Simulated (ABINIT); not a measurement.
Related calculations, starting from BN (P6_3mc).

The database entry behind the starting cell has ideal inner coordinates that were not refined, so it need not match the best structure at ambient conditions.

The structure is hexagonal, space group P6_3mc (No. 186). Conventional cell: a = 2.536 Å, b = 2.536 Å, c = 4.199 Å, α = 90.00°, β = 90.00°, γ = 120.00°. B has 4 N at 1.56 to 1.57 Å nearest. N has 4 B at 1.56 to 1.57 Å nearest. Farther neighbours and most contacts between anions are not listed.

```cif
data_structure
_symmetry_space_group_name_H-M 'P 1'
_symmetry_Int_Tables_number 1
_cell_length_a 2.5360
_cell_length_b 2.5360
_cell_length_c 4.1990
_cell_angle_alpha 90.000
_cell_angle_beta 90.000
_cell_angle_gamma 120.000
_cell_volume 23.39
loop_
_atom_site_label
_atom_site_type_symbol
_atom_site_fract_x
_atom_site_fract_y
_atom_site_fract_z
_atom_site_occupancy
B1 B 0.66667 0.33333 0.00000 1
B2 B 0.33333 0.66667 0.50000 1
N3 N 0.66667 0.33333 0.37500 1
N4 N 0.33333 0.66667 0.87500 1
```

The cell and positions come from the Crystallography Open Database and are kept as given unless a step says otherwise. This is not the form that BN usually takes at ambient conditions.

G0W0 on PBE (6×6×4 mesh, Godby-Needs plasmon pole), bands and screening cutoff raised together. Program: ABINIT 10.8.3.

| run | 1000 / bands | G0W0 gap (eV) |
| --- | --- | --- |
| 417 bands, screening to 466.9 eV | 2.398 | 6.946 |
| 283 bands, screening to 359.2 eV | 3.534 | 6.907 |
| 187 bands, screening to 269.4 eV | 5.348 | 6.844 |
| 82 bands, screening to 149.7 eV | 12.2 | 6.640 |

Q: Fit the values against 1000 / bands by a straight line and predict the withheld run, 125 bands, screening to 203.5 eV (1000 / bands = 8). How good is the prediction?

Least squares: the means are x = 5.869 and y = 6.834 eV; Σ(x − x̄)(y − ȳ) = -1.792 and Σ(x − x̄)² = 57.79, so the slope is -0.031.

G0W0: 7.016 −0.0310 x eV, with an r.m.s. residual of 0.004 eV. It predicts 6.768 eV; the run gave 6.753 eV, a miss of −0.015 eV, 5 % of the range of the series. The prediction is good.

The intercept estimates the gap at the basis limit on this mesh.

Limits: not at the basis limit; coarse k mesh.

Measured cost of this study's runs, whether or not they are used above (ABINIT, PBE, BN, 4 atoms, cutoff 36 Ha), all on 4 MPI ranks of Arm Neoverse V1, shared host:

| run | k-mesh | bands | screening cutoff | frequencies | wall time |
| --- | --- | --- | --- | --- | --- |
| SCF | 9×9×6 | – | – | – | 10 s |
| states at fixed density | 6×6×4 | 609 | – | – | 31 s |
| screening | 6×6×4 | 82 | 5.5 Ha | plasmon pole | 31 s |
| G0W0 self-energy | 6×6×4 | 82 | 5.5 Ha | plasmon pole | 13 s |
| screening | 6×6×4 | 125 | 7.5 Ha | plasmon pole | 69 s |
| G0W0 self-energy | 6×6×4 | 125 | 7.5 Ha | plasmon pole | 35 s |
| screening | 6×6×4 | 187 | 9.9 Ha | plasmon pole | 3 min |
| G0W0 self-energy | 6×6×4 | 187 | 9.9 Ha | plasmon pole | 2.1 min |
| screening | 6×6×4 | 283 | 13.2 Ha | plasmon pole | 6.9 min |
| G0W0 self-energy | 6×6×4 | 283 | 13.2 Ha | plasmon pole | 7 min |
| screening | 6×6×4 | 417 | 17.2 Ha | plasmon pole | 19 min |
| G0W0 self-energy | 6×6×4 | 417 | 17.2 Ha | plasmon pole | 22 min |

Each time is that of one step. Some steps read the files of earlier runs, which need not all be listed here.

[Paths, hosts, dates, memory and timing lines, banners, echoed tables and standing remarks are left out of the program output.]

[Logs are printed without paths, hosts, clocks, repeated set-up lines and the standing remarks that a program may print on its own settings, such as how far it seeks lower states.]

[Runs of the session that timed out or met a known fault of the program may be left out.]

[Hosts, paths, dates, database ids (printed as entryN), source tags and the programs' standing remarks are cut or masked in the printed files.]

[G0W0 gaps are taken among the corrected bands and points alone; a level outside them can change the order at an edge.]

[Where the unnamed code stands beside ABINIT at settings called matched, ABINIT's density can come from a denser mesh and the files from another edition; pairs whose starting gaps differed by over 0.03 eV were left out, so agreement reads better than it is.]
